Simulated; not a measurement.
# EPR parameters of Gd³⁺ in scheelite CaWO4

What g values does Gd³⁺ in scheelite CaWO4 have, along which axes, and how far do they hang on the level of theory? Measured values stand at the end.

Calculated with an electronic-structure code; DFT, PBE+U, plane-wave PAW, PAW set soft_2, collinear spin, scalar-relativistic.

**1. Set-up**

The cell holds 24 atoms: 1 Gd, 4 W, 3 Ca and 16 O. Its edges and angles: a = 5.243 Å, b = 5.243 Å, c = 11.374 Å, α = 90.0°, β = 90.0°, γ = 90.0°. It derives from CaWO4. Nearest the centre at fractional (0.000, 0.000, 0.500): Gd1 at 0.00 Å, O10 at 2.44 Å, O13 at 2.44 Å, O23 at 2.44 Å, O20 at 2.44 Å, O17 at 2.48 Å, O12 at 2.48 Å, O15 at 2.48 Å. The cell carries charge +1.

**2. Relaxation**

Bond lengths round the centre set its levels, so the positions are relaxed before any magnetic property is read; the host's cell is kept.

input.yaml reads:

```yaml
crystal:
  lattice:
    - [0.0, 5.2429, 0.0]
    - [-5.2429, 0.0, 0.0]
    - [0.0, 0.0, 11.3737]
  atoms:
    - { symbol: Gd, position: [0.0, 0.0, 0.5], spin: 7.0 }
    - { symbol: W, position: [0.0, 0.0, 0.0] }
    - { symbol: W, position: [0.5, 0.5, 0.5] }
    - { symbol: W, position: [0.5, 0.0, 0.25] }
    - { symbol: W, position: [0.0, 0.5, 0.75] }
    - { symbol: Ca, position: [0.5, 0.5, 0.0] }
    - { symbol: Ca, position: [0.0, 0.5, 0.25] }
    - { symbol: Ca, position: [0.5, 0.0, 0.75] }
    - { symbol: O, position: [0.6507, 0.7586, 0.1644] }
    - { symbol: O, position: [0.1507, 0.2586, 0.6644] }
    - { symbol: O, position: [0.7586, 0.8493, 0.9144] }
    - { symbol: O, position: [0.2586, 0.3493, 0.4144] }
    - { symbol: O, position: [0.8493, 0.7414, 0.6644] }
    - { symbol: O, position: [0.3493, 0.2414, 0.1644] }
    - { symbol: O, position: [0.7414, 0.6507, 0.4144] }
    - { symbol: O, position: [0.2414, 0.1507, 0.9144] }
    - { symbol: O, position: [0.3493, 0.7414, 0.5856] }
    - { symbol: O, position: [0.8493, 0.2414, 0.0856] }
    - { symbol: O, position: [0.2414, 0.6507, 0.8356] }
    - { symbol: O, position: [0.7414, 0.1507, 0.3356] }
    - { symbol: O, position: [0.1507, 0.7586, 0.0856] }
    - { symbol: O, position: [0.6507, 0.2586, 0.5856] }
    - { symbol: O, position: [0.2586, 0.8493, 0.3356] }
    - { symbol: O, position: [0.7586, 0.3493, 0.8356] }
magnetization:
  spin_polarized: true
total_charge: 1
kpoints:
  mp_grid: { grid: [2, 2, 1] }
scf:
  lower_state_search: "off"
  occupations: { method: fermi_dirac, width: 0.01 }
hamiltonian:
  xc: pbe
  hubbard: [{ species: Gd, l: f, u_eff: 8 }]
output:
  efg:
    contact_densities: true
    quadrupole_moments_barn: { Gd: 1.35, Ca: -0.0408, O: -0.02558 }
  forces: true
relax:
  f_tol: 0.03
  max_steps: 40
```

The run is started by

```
$ dft run input.yaml --threads 8 --pin off --max-ram 16384MiB --backend cpu --events-out ev --progress --plain --runs-dir out
```

Numbers of over 12 decimals in the logs are rounded to 6 here.

What it wrote:

```text
[...]
Gd, W: output.efg is read without spin–orbit coupling, which moves field gradients at and beside such atoms by some per cent and up to a factor of two; PAW files take it under magnetization.noncollinear and magnetization.spin_orbit
Engine: dft, aarch64-unknown-linux-gnu
Pseudopotentials: kind: paw
Pseudopotential: Gd, paw, valence charge 18, recommended cutoff 420 eV (normal), Gd.paw
Pseudopotential: W, paw, valence charge 14, recommended cutoff 420 eV (normal), W.paw
Pseudopotential: Ca, paw, valence charge 10, recommended cutoff 420 eV (normal), Ca.paw
Pseudopotential: O, paw, valence charge 6, recommended cutoff 420 eV (normal), O.paw
Functional definition: PBE
  parameter kappa = 0.804
  parameter beta = 0.066725
  exchange = pbe_x(kappa = kappa, mu = beta*pi^2/3)
  correlation = pbe_c(beta = beta)
Crystal: 24 atoms, lattice volume = 312.640 Å³
Basis set: ecut = 420 eV, 6111 PW (Γ), exchange–correlation on 72×72×160 points (8 copies of the dense FFT grid, shifted against one another)
Bands: 127, of which v1, the nominal top of the filled ones, is band 100 counted from 1 (99 counted from 0)
Symmetry: 4 space group operations
Space group: P-4 (ITA 81), of the structure as read, at distance tolerance 6.8e-5 Å
Magnetic group: BNS 81.33 (UNI 693), of the structure as read, at distance tolerance 6.8e-5 Å
k-points: 3 of 4
Non-local potential: Gd, projectors of the file, l = 0: 3, l = 1: 2, l = 2: 2, l = 3: 3
Non-local potential: W, projectors of the file, l = 0: 3, l = 1: 2, l = 2: 2, l = 3: 1
[...]
electrostatic potential = -11773.962528 V   contact ρ = 3982639.204218 e/Å³   contact ρ_s (e/Å³): all electrons +6.241165, valence +78.394297
[...]
atom   5  W  V_zz =   +13.289956   η = 0.7207   by run symmetry: allowed
            electrostatic potential = -14802.562513 V   contact ρ = 8822181.951758 e/Å³   contact ρ_s (e/Å³): all electrons -0.061836, valence -0.060824
[...]
--- Band table (eV; the first three rows and the last of 6) ---
[...]
Occupation matrices written to <dir>
--- Relaxed structure (5 steps of the walk, 5 accepted, 0 SCFs on fresh bases) ---
  F+E_penalty+E_count = -65436.55822988 eV   max|allowed force component| = 1.315e-2 eV/Å
  atoms:
    - { symbol: Gd, position: [0, 0, 0.500000] }
    - { symbol: W, position: [0, 0, 0] }
    - { symbol: W, position: [0.500000, 0.500000, 0.500000] }
    - { symbol: W, position: [0.500000, 0, 0.250862] }
    - { symbol: W, position: [0, 0.500000, 0.749138] }
    - { symbol: Ca, position: [0.500000, 0.500000, 0] }
    - { symbol: Ca, position: [0, 0.500000, 0.243991] }
    - { symbol: Ca, position: [0.500000, 0, 0.756009] }
    - { symbol: O, position: [0.651834, 0.756820, 0.166104] }
    - { symbol: O, position: [0.152857, 0.256232, 0.660118] }
    - { symbol: O, position: [0.759729, 0.843928, 0.912996] }
    - { symbol: O, position: [0.253868, 0.344913, 0.415637] }
    - { symbol: O, position: [0.847143, 0.743768, 0.660118] }
    - { symbol: O, position: [0.348166, 0.243180, 0.166104] }
    - { symbol: O, position: [0.746132, 0.655087, 0.415637] }
    - { symbol: O, position: [0.240271, 0.156072, 0.912996] }
[...]
- { symbol: O, position: [0.156072, 0.759729, 0.087004] }
    - { symbol: O, position: [0.655087, 0.253868, 0.584363] }
    - { symbol: O, position: [0.256232, 0.847143, 0.339882] }
    - { symbol: O, position: [0.756820, 0.348166, 0.833896] }
[key lines of the parts left out:]
SCF converged after 6 iterations
Magnetization: 7.0000 μB (103.0000 up, 96.0000 down)
Free energy (F): -65436.558230 eV
Fermi energy:    9.875584 eV
```

The job ended after 14 s (8 threads of Arm Neoverse V2, shared host; peak memory 1.4 GiB).

The steps of the relaxation:

```csv
step,energy less that of the first step (eV),largest force component (eV/Å)
1,0.0000,2.1297
2,-0.2491,0.4030
3,-0.3226,0.1321
4,-0.3266,0.0586
5,-0.3273,0.0132
```

The run keeps the 4 symmetry operations that it works with, so distortions that break them were not tested.

The atoms that moved most (Å):

```csv
atom,dx,dy,dz,length
Ca8,0.000,0.000,0.068,0.068
Ca7,0.000,0.000,-0.068,0.068
O13,-0.012,-0.011,-0.049,0.052
O10,0.012,0.011,-0.049,0.052
O23,0.011,-0.012,0.049,0.052
O20,-0.011,0.012,0.049,0.052
O22,0.025,0.023,-0.014,0.037
O17,-0.025,-0.023,-0.014,0.037
```

The relaxed structure:

```cif
data_structure
_symmetry_space_group_name_H-M 'P 1'
_symmetry_Int_Tables_number 1
_cell_length_a 5.2429
_cell_length_b 5.2429
_cell_length_c 11.3737
_cell_angle_alpha 90.000
_cell_angle_beta 90.000
_cell_angle_gamma 90.000
_cell_volume 312.64
loop_
_atom_site_label
_atom_site_type_symbol
_atom_site_fract_x
_atom_site_fract_y
_atom_site_fract_z
_atom_site_occupancy
Gd1 Gd 0.00000 0.00000 0.50000 1
W2 W 0.00000 0.00000 0.00000 1
W3 W 0.50000 0.50000 0.50000 1
W4 W 0.50000 0.00000 0.25086 1
W5 W 0.00000 0.50000 0.74914 1
Ca6 Ca 0.50000 0.50000 0.00000 1
Ca7 Ca 0.00000 0.50000 0.24399 1
Ca8 Ca 0.50000 0.00000 0.75601 1
O9 O 0.65183 0.75682 0.16610 1
O10 O 0.15286 0.25623 0.66012 1
O11 O 0.75973 0.84393 0.91300 1
O12 O 0.25387 0.34491 0.41564 1
O13 O 0.84714 0.74377 0.66012 1
O14 O 0.34817 0.24318 0.16610 1
O15 O 0.74613 0.65509 0.41564 1
O16 O 0.24027 0.15607 0.91300 1
O17 O 0.34491 0.74613 0.58436 1
O18 O 0.84393 0.24027 0.08700 1
O19 O 0.24318 0.65183 0.83390 1
O20 O 0.74377 0.15286 0.33988 1
O21 O 0.15607 0.75973 0.08700 1
O22 O 0.65509 0.25387 0.58436 1
O23 O 0.25623 0.84714 0.33988 1
O24 O 0.75682 0.34817 0.83390 1
```

The relaxation ends 14 meV an atom lower, with a largest force component of 0.013 eV/Å.

**3. Spin density and spin-orbit coupling**

One collinear run gives the spin density, also at the nuclei; a second pass then couples the two spin channels by spin-orbit coupling for several directions of the moment, which gives orbital moments and direction energies. U = 8 eV on Gd is meant to offset the tendency of semilocal functionals to spread the spin.

input.yaml reads:

```yaml
crystal:
  lattice:
    - [0.0, 5.2429, 0.0]
    - [-5.2429, 0.0, 0.0]
    - [0.0, 0.0, 11.3737]
  atoms:
    - { symbol: Gd, position: [0.0, 0.0, 0.5], spin: 6.9 }
    - { symbol: W, position: [0.0, 0.0, 0.0] }
    - { symbol: W, position: [0.5, 0.5, 0.5] }
    - { symbol: W, position: [0.5, 0.0, 0.2508619954] }
    - { symbol: W, position: [0.0, 0.5, 0.7491380046] }
    - { symbol: Ca, position: [0.5, 0.5, 0.0] }
    - { symbol: Ca, position: [0.0, 0.5, 0.2439907303] }
    - { symbol: Ca, position: [0.5, 0.0, 0.7560092697] }
    - { symbol: O, position: [0.6518341072, 0.7568198669, 0.1661039694] }
    - { symbol: O, position: [0.1528571047, 0.256231925, 0.6601182364] }
    - { symbol: O, position: [0.7597292096, 0.843927807, 0.9129961003] }
    - { symbol: O, position: [0.2538684271, 0.3449126423, 0.4156369762] }
    - { symbol: O, position: [0.8471428953, 0.743768075, 0.6601182364] }
    - { symbol: O, position: [0.3481658928, 0.2431801331, 0.1661039694] }
    - { symbol: O, position: [0.7461315729, 0.6550873577, 0.4156369762] }
    - { symbol: O, position: [0.2402707904, 0.156072193, 0.9129961003] }
    - { symbol: O, position: [0.3449126423, 0.7461315729, 0.5843630238] }
    - { symbol: O, position: [0.843927807, 0.2402707904, 0.0870038997] }
    - { symbol: O, position: [0.2431801331, 0.6518341072, 0.8338960306] }
    - { symbol: O, position: [0.743768075, 0.1528571047, 0.3398817636] }
    - { symbol: O, position: [0.156072193, 0.7597292096, 0.0870038997] }
    - { symbol: O, position: [0.6550873577, 0.2538684271, 0.5843630238] }
    - { symbol: O, position: [0.256231925, 0.8471428953, 0.3398817636] }
    - { symbol: O, position: [0.7568198669, 0.3481658928, 0.8338960306] }
magnetization:
  spin_polarized: true
total_charge: 1
kpoints:
  mp_grid: { grid: [3, 3, 2] }
scf:
  lower_state_search: "off"
  occupations: { method: fermi_dirac, width: 0.01 }
hamiltonian:
  xc: pbe
  hubbard: [{ species: Gd, l: f, u_eff: 8 }]
output:
  efg:
    contact_densities: true
    quadrupole_moments_barn: { Gd: 1.35, Ca: -0.0408, O: -0.02558 }
  forces: true
  eigenstates:
    nscf_kmesh: { grid: [3, 3, 2] }
    top_band: c116
    magnetocrystalline_anisotropy:
      directions: [[1, 0, 0], [0, 1, 0], [0, 0, 1], [1, 1, 0], [1, 0, 1], [0, 1, 1]]
# [... lines on directions and stored grids left out ...]
```

What it wrote:

```text
[...]
Crystal: 24 atoms, lattice volume = 312.640 Å³
Basis set: ecut = 420 eV, 6111 PW (Γ), exchange–correlation on 72×72×160 points (8 copies of the dense FFT grid, shifted against one another)
Bands: 127, of which v1, the nominal top of the filled ones, is band 100 counted from 1 (99 counted from 0)
Symmetry: 4 space group operations
[...]
k-points: 6 of 18
[...]
Starting moments: Σ|m| = 6.9 μB on 1 of 24 sites
[...]
SCF iter   1: F=—  HF=-65460.598417 eV  |F-HF|=—  |Δ(HF+E_count)|=         —  Δρ=2.87e-1 (↑1.11e-1 ↓2.87e-1)  dr2=8.78e2  dr2_m=2.72e1  M=0.063 μB ∫|m|=0.747 μB  β_m=0.30  ethr=3.10e-3  ⟨swp⟩=8.9  Hψ=7832  notcnv=0  defer=68
[...]
SCF iter  21: F=-65436.569029 eV  HF=-65436.569029 eV  |F-HF|=1.84e-8  |Δ(HF+E_count)|=   3.82e-8  Δρ=1.34e-6 (↑1.34e-6 ↓1.26e-6)  dr2=3.21e-8  dr2_m=1.15e-10  M=7.000 μB ∫|m|=7.108 μB  ethr=5.03e-11  ⟨swp⟩=20.1  Hψ=13903  notcnv=0
SCF 1 converged in 21 iterations: F = -65436.569029 eV  dr2 = 3.21e-8
[...]
NSCF: frozen V_eff on 6 k-points
Magnetocrystalline anisotropy: 0 of 6 k-points coupled
Magnetocrystalline anisotropy: 6 of 6 k-points coupled
WARN: output.eigenstates.magnetocrystalline_anisotropy: its error can be most of it. The directions' energies differ by 1.75e-4 eV, and taking the induced magnetisation to first order in the spin–orbit coupling leaves an estimated error of 1.67e-4 eV. Compare self-consistent runs with magnetization.spin_orbit
SCF converged after 21 iterations
Magnetization: 7.0000 μB (103.0000 up, 96.0000 down)
Absolute magnetization: 7.1083 μB (∫|ρ↑−ρ↓|, with the PAW one-centre terms)
[...]
Per-site moments (μB) at R_I (Å): [(6.897896, 0.990303), (3.347451648312291e-5, 0.742004), (-8.400513281488936e-5, 0.743309), (3.6537221640205585e-5, 0.736583), (3.653722164018686e-5, 0.736583), (-1.2373388537788614e-5, 1.011748), (-3.5065287948428e-5, 0.985864), (-3.5065287948620064e-5, 0.985864), (-0.000300459, 0.736583), (-0.00562049, 0.749435), (-6.559414284746696e-5, 0.742004), (-0.00513182, 0.743309), (-0.00562 [...]
Free energy (F): -65436.569029 eV
[...]
Internal energy: -65436.569029 eV  (E = F + TS)
E sigma→0 (E₀):  -65436.569029 eV
Fermi energy:    9.875056 eV
[...]
--- Forces (eV/Å), atoms counted from 1 ---
  atom   1  Gd     0.00000000    -0.00000000     0.00000000
  atom   2  W      0.00000000    -0.00000000     0.00000000
  atom   3  W      0.00000000     0.00000000     0.00000000
  atom   4  W     -0.00000000     0.00000000    -0.01624463
  atom   5  W      0.00000000    -0.00000000     0.01624463
  atom   6  Ca     0.00000000    -0.00000000     0.00000000
  atom   7  Ca     0.00000000     0.00000000    -0.00956989
  atom   8  Ca     0.00000000     0.00000000     0.00956989
  atom   9  O      0.00102655     0.00526443     0.00711444
  atom  10  O      0.00316852     0.01194083    -0.00420340
  atom  11  O      0.00192486    -0.00513257    -0.00069753
  atom  12  O      0.02074942    -0.01348824     0.00771913
  atom  13  O     -0.00316852    -0.01194083    -0.00420340
  atom  14  O     -0.00102655    -0.00526443     0.00711444
  atom  15  O     -0.02074942     0.01348824     0.00771913
  atom  16  O     -0.00192486     0.00513257    -0.00069753
  atom  17  O     -0.01348824    -0.02074942    -0.00771913
  atom  18  O     -0.00513257    -0.00192486     0.00069753
  atom  19  O     -0.00526443     0.00102655    -0.00711444
  atom  20  O     -0.01194083     0.00316852     0.00420340
  atom  21  O      0.00513257     0.00192486     0.00069753
  atom  22  O      0.01348824     0.02074942    -0.00771913
  atom  23  O      0.01194083    -0.00316852     0.00420340
  atom  24  O      0.00526443    -0.00102655    -0.00711444
  max |Σ_I F_I| component: 4.34e-19 eV/Å
[...]
atom   1  Gd V_zz =    -9.305415   η = 0.0000   by run symmetry: allowed   C_q = -303.7553 MHz
[...]
atom   4  W  V_zz =   +13.307519   η = 0.7187   by run symmetry: allowed
[...]
atom   5  W  V_zz =   +13.307519   η = 0.7187   by run symmetry: allowed
[...]
atom  13  O  V_zz =    +2.761383   η = 0.5769   by run symmetry: allowed   C_q = -1.7080 MHz
[...]
atom  20  O  V_zz =    +2.761383   η = 0.5769   by run symmetry: allowed   C_q = -1.7080 MHz
[...]
atom  23  O  V_zz =    +2.761383   η = 0.5769   by run symmetry: allowed   C_q = -1.7080 MHz
[...]
--- Band table (eV; the first three rows and the last of 12) ---
[...]
Occupation matrices written to <dir>
```

Run time: 83 s. Hardware: 8 threads; peak memory 3.7 GiB.

The cell carries 7.00 μB, S = 7/2. Gd (atom 1) has 8 O at 2.40 to 2.44 Å round it and 6.90 μB in its sphere.

Energies and orbital moments by direction:

```csv
direction,energy (meV),orbital moment (μB),on atom 1 (μB)
[1 0 0],0.0000,0.0179,0.0183
[0 1 0],0.0000,0.0179,0.0183
[0 0 1],-0.1738,0.0181,0.0185
[1 1 0],0.0015,0.0179,0.0183
[1 0 1],-0.0850,0.0180,0.0184
[0 1 1],-0.0850,0.0180,0.0184
```

With g(n) = 2.0023 + L(n)/S, L and S summed over the cell's ions (S = 7/2), fitted to a symmetric tensor and averaged over the point group, the principal values are:

g = 2.0075, isotropic.

The direction energies differ by no more than the pass's own estimate of its error, or it warns of them, so no D is read from them.

Isotropic hyperfine couplings from the spin density at the nuclei:

```csv
atom,nucleus,atoms with this value,A_iso (MHz)
1,¹⁵⁷Gd,1,-23.9
10,¹⁷O,4,0.6
12,¹⁷O,4,0.4
3,¹⁸³W,3,-0.2
2,¹⁸³W,1,0.0
9,¹⁷O,8,0.0
6,⁴³Ca,3,0.0
```

The cell carries a net spin moment of 7.00 μB and an absolute one of 7.11 μB.

**4. Cost against result**

No level is known beforehand to be right for these quantities, so the functional, U and numerical settings are varied. All functionals run on PAW datasets made for PBE.

Times are on 8 threads of Arm Neoverse V2, shared host.

```csv
run,mesh,time,moment (μB),g₁,g₂,g₃,A_iso ¹⁵⁷Gd (MHz),A_iso ¹⁷O (MHz),A_iso ¹⁷O (MHz)
PBE+U Gd 8 eV,3×3×2,83 s,7.00,2.0074,2.0074,2.0075,-23.9,0.6,0.4
"PBE+U Gd 8 eV, smaller cell",3×3×3,32 s,7.00,2.0073,2.0074,2.0074,-23.8,-,-
LDA+U Gd 8 eV,3×3×2,52 s,7.00,2.0081,2.0081,2.0081,-3.4,0.7,0.5
PBE+U Gd 6 eV,3×3×2,84 s,7.00,2.0076,2.0076,2.0077,-24.0,0.6,0.4
r2SCAN,3×3×2,77 s,7.00,2.0053,2.0053,2.0054,-93.6,0.7,0.5
"PBE+U Gd 8 eV, coarser mesh",2×2×1,57 s,7.00,2.0074,2.0074,2.0075,-23.9,0.6,0.4
"PBE+U Gd 8 eV, finer mesh",4×4×2,1.9 min,7.00,2.0075,2.0075,2.0075,-23.9,0.6,0.4
"PBE+U Gd 8 eV, cutoff 750 eV",3×3×2,2.1 min,7.00,2.0074,2.0074,2.0075,-23.9,0.6,0.4
PBEsol+U Gd 8 eV,3×3×2,81 s,7.00,2.0076,2.0076,2.0076,-19.6,0.7,0.5
HSE06,2×2×1,56 s,7.00,-,-,-,-15.0,0.5,0.3
```

(Part 1 of 2 ends here.)

[Logs are printed without paths, hosts, clocks, repeated set-up lines and the standing remarks that a program may print on its own settings, such as how far it seeks lower states.]

[Hosts, paths, dates, database ids (printed as entryN), source tags and the programs' standing remarks are cut or masked in the printed files.]
